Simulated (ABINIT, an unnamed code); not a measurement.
# BeSe (F-43m): Bethe-Salpeter spectra with ABINIT, part 4 of 4

Wanted: excitons and ε₂ of BeSe (F-43m).

ABINIT 10.8.3.22 (patched build) and the unnamed code; PBE and many-body steps on it, plane waves. Known limits of the many-body steps: not at the basis limit; exchange with frozen shells missing; no spin-orbit coupling; coarse k mesh; bindings not settled in the k mesh.

So far. Step 13 (Empty states on the mesh, 8×8×8 mesh, 24 bands): On this mesh the gap is 2.585 eV.

The database entry behind the starting cell differs from later determinations by our own check (about 1.3 % short), so it need not match the best structure at ambient conditions.

## 15. Screening cutoff above the file's

Level of this step: Bethe-Salpeter equation on PBE with a scissors shift, plane waves, norm-conserving pseudopotentials (ABINIT).

The input, run.abi:

```
acell 3*1.0 Angstrom
rprim 
  -0.000000000000 2.535000000000 2.535000000000
  2.535000000000 0.000000000000 2.535000000000
  2.535000000000 2.535000000000 -0.000000000000
ntypat 2
znucl 4 34
natom 2
typat 1 2
xred 
  0.000000000000 0.000000000000 0.000000000000
  0.250000000000 0.250000000000 0.250000000000
pp_dirpath "pseudos"
pseudos "Be.upf, Se.upf"
ecut 39
ngkpt 4 4 4
nshiftk 1
shiftk 0 0 0
kptopt 1
chksymbreak 0
istwfk *1
occopt 1
irdwfk 1
optdriver 99
bs_calctype 1
mbpt_sciss 1.668 eV
bs_loband 8
nband 12
bs_exchange_term 1
bs_coulomb_term 11
bs_coupling 0
bs_algorithm 1
bs_freq_mesh 0 9 0.05 eV
zcut 0.15 eV
ecuteps 10.8
ecutwfn 19.5
inclvkb 2
irdscr 1
indata_prefix "in"
outdata_prefix "out"
tmpdata_prefix "tmp"
```

The run is started by

```
$ abinit run.abi > log
```

Numbers of over 12 decimals in the logs are rounded to 6 here.

Log:

```text
.Version 10.8.3.22 of ABINIT. v10.8.2 released Aug 2026.

 Symmetries : space group F-4 3 m (#216); Bravais cF (face-center cubic)
[... echo of the input left out ...]
== DATASET  1 ==================================================================
-   mpi_nproc: 1, omp_nthreads: -1 (-1 if OMP is not activated)

--- !DatasetInfo
iteration_state: {dtset: 1, }
dimensions: {natom: 2, nkpt: 8, mband: 12, nsppol: 1, nspinor: 1, nspden: 1, mpw: 934, }
cutoff_energies: {ecut:  19.5, pawecutdg:  -1.0, }
electrons: {nelect:   2.00000000E+01, charge:   0.00000000E+00, occopt:   1.00000000E+00, tsmear:   1.00000000E-02, }

 Exciton: Calculation of dielectric properties by solving the Bethe-Salpeter equation
 in frequency domain and reciprocal space on a transitions basis set.
 Based on a program developed by L. Reining, V. Olevano, F. Sottile,
 S. Albrecht, and G. Onida. Incorporated in ABINIT by M. Giantomassi.

.Using double precision arithmetic ; gwpc =  8

[... cell and pseudopotentials left out ...]
--------------------------------------------------------------------------------

 ==== K-mesh for the wavefunctions ====
 Number of points in the irreducible wedge :     8
[... list of points left out ...]
 Together with 24 symmetry operations and time-reversal symmetry
 yields    64 points in the full Brillouin Zone.

 ==== Q-mesh for the screening function ====
 Number of points in the irreducible wedge :     8
[... list of points left out ...]
 Together with 24 symmetry operations and time-reversal symmetry
 yields    64 points in the full Brillouin Zone.

 vcoul_init : cutoff-mode = AUXILIARY_FUNCTION
 q-points for optical limit:   1
     1)      0.000010    0.000020    0.000030
 setmesh: FFT mesh size selected  =    20x   20x   20
[...]
average of density, n =  0.090230
 r_s =    1.3831
 omega_plasma =   28.9755 [eV]

. Writing resonant excitonic Hamiltonian on file out_BSR; file size=   0.00 [Gb].
 Direct diagonalization of the resonant excitonic Hamiltonian, Matrix size= 384
. Using LAPACK sequential version.
 Excitonic eigenvalues in eV up to n=   32
   5.88950   5.89339   5.89586   6.20280   6.21106   6.23593   6.39843   6.41317
   6.42304   6.45701   6.47056   6.47968   6.50126   6.50857   6.53243   6.54030
   6.54180   6.54247   6.55065   6.55186   6.55603   6.55726   6.55836   6.55887
   6.55991   6.57404   6.57752   6.57900   6.71543   6.71832   6.72616   6.72708

 First excitonic eigenvalue=    5.89 [eV]
 Last  excitonic eigenvalue=   13.72 [eV]

 GW  direct gap       6.37  0.00 [eV]
 EXC direct gap       5.89  0.00 [eV]
 EXC binding energy   0.48  0.00 [eV]

 Excitonic eigenvalues up to the GW energy gap [eV]
  1 (  5.89  0.00)
  2 (  5.89  0.00)
  3 (  5.90  0.00)
  4 (  6.20  0.00)
  5 (  6.21  0.00)
  6 (  6.24  0.00)

 Macroscopic dielectric function:
 omega [eV] <KS_RPA_nlf>  <GW_RPA_nlf>  <BSE>
   0.0000   6.7757   0.0000   5.5279   0.0000   6.0343   0.0000
   0.0500   6.7761   0.0024   5.5281   0.0011   6.0346   0.0016
   0.1000   6.7773   0.0049   5.5286   0.0023   6.0354   0.0032
[...]
0.4000   6.8017   0.0197   5.5402   0.0092   6.0515   0.0130
   0.4500   6.8087   0.0222   5.5434   0.0104   6.0561   0.0146

 Writing KS-RPA macroscopic dielectric function without local fields to file: out_RPA_NLF_MDF
 Writing GW-RPA macroscopic dielectric function without local fields to file: out_GW_NLF_MDF
 Writing EXC Macroscopic dielectric function to file: out_EXC_MDF

== END DATASET(S) ==============================================================
================================================================================

 -outvars: echo values of variables after computation  --------
           etotal      0.0000000000E+00
            nband          12
             nkpt           8
          spgroup         216
 [... the other variables as echoed above ...]

 Calculation completed.
```

The run ended normally, though the input holds a fault or crude settings.

The fault put into this input: screening cutoff above the file's.

## 16. The runs together

```
                                   run   mesh  transitions  broadening (eV)  direct gap (eV)  lowest state (eV)  binding (eV)  mesh cell's term (eV)  tallest peak (eV)  height
                              excitons  4×4×4          768             0.15            6.366              5.881         0.484                  0.465               6.40    36.2
            triplet (no exchange term)  4×4×4          768             0.15            6.366              5.824         0.542                  0.465                  -       -
                   beyond Tamm-Dancoff  4×4×4          768             0.15            6.366              5.880         0.486                  0.465               6.40    35.1
RPA with local fields (no direct term)  4×4×4          768             0.15            6.366                  -             -                      -               8.00    30.1
                       model screening  4×4×4          768             0.15            6.366                  -             -                  0.526               6.40    38.5
        denser, shifted k mesh (6×6×6)  6×6×6         2592             0.15            6.432                  -             -                  0.351               6.70    25.1
        denser, shifted k mesh (8×8×8)  8×8×8         6144             0.15            6.408                  -             -                  0.263               6.80    25.0
```

## 17. Outcome

```
excitons                               : lowest state 5.881 eV (not settled in the k mesh)
triplet (no exchange term)             : lowest state 5.824 eV (not settled in the k mesh)
beyond Tamm-Dancoff                    : lowest state 5.880 eV (not settled in the k mesh)
RPA with local fields (no direct term) : tallest peak 8.0 eV
model screening                        : tallest peak 6.4 eV
denser, shifted k mesh (6×6×6)         : tallest peak 6.7 eV
denser, shifted k mesh (8×8×8)         : tallest peak 6.8 eV
```

On the 4×4×4 mesh the lowest exciton lies at 5.881 eV, 0.484 eV below the direct gap; one cell of the mesh carries a screened Coulomb term of 0.46 eV, so this binding is not shown settled. Triplet (no exchange term), against «excitons (4×4×4)»: the lowest state moves by −0.057 eV (keys changed: bs_exchange_term and bs_freq_mesh). Triplets are dark. Beyond Tamm-Dancoff, against «excitons (4×4×4)»: the lowest state stays within 0.01 eV (keys changed: bs_coupling and bs_freq_mesh). RPA with local fields (no direct term), against «excitons (4×4×4)»: the tallest peak goes from 6.40 eV to 8.00 eV (keys changed: bs_coulomb_term, bs_algorithm, bs_haydock_niter and bs_haydock_tol). Model screening, against «excitons (4×4×4)»: the tallest peak stays (keys changed: bs_coulomb_term, bs_algorithm, irdscr, mdf_epsinf, irdden, bs_haydock_niter and bs_haydock_tol). Denser, shifted k mesh (6×6×6), against «model screening (4×4×4)»: the tallest peak goes from 6.40 eV to 6.70 eV (keys changed: ngkpt, shiftk, kptopt and ecuteps). Denser, shifted k mesh (8×8×8), against «denser, shifted k mesh (6×6×6)»: the tallest peak goes from 6.70 eV to 6.80 eV (keys changed: ngkpt). For «beyond Tamm-Dancoff» the program prints the energy to 0.01 eV alone, so further digits and smaller shifts mean nothing. A rigid shift treats all transitions alike. In the G0W0 table the openings from the upper filled bands to the empty bands at the same k run from +1.72 to +2.20 eV (median +2.20), where the shift is +1.67 eV, so peaks stand off by such differences. Lines within a few meV of each other can be one level split by numerical noise, or distinct levels. Screening is static and electronic alone, and only transitions inside the band window count. The 4×4×4 mesh is coarse for this cell, which bears on the long-range parts of exchange and screening. The norm-conserving file of at least one element keeps a d shell over frozen s and p shells of the same row. Exchange with those shells is missing from the self-energy, an error of 0.3 to 0.9 eV in cases checked, whose sign depends on which edge lies on those atoms. The many-body steps are scalar-relativistic: spin-orbit coupling is not in them.

[Paths, hosts, dates, memory and timing lines, banners, echoed tables and standing remarks are left out of the program output.]

[Logs are printed without paths, hosts, clocks, repeated set-up lines and the standing remarks that a program may print on its own settings, such as how far it seeks lower states.]

[Runs of the session that timed out or met a known fault of the program may be left out.]

[Hosts, paths, dates, database ids (printed as entryN), source tags and the programs' standing remarks are cut or masked in the printed files.]

[G0W0 gaps are taken among the corrected bands and points alone; a level outside them can change the order at an edge.]

[Where the unnamed code stands beside ABINIT at settings called matched, ABINIT's density can come from a denser mesh and the files from another edition; pairs whose starting gaps differed by over 0.03 eV were left out, so agreement reads better than it is.]
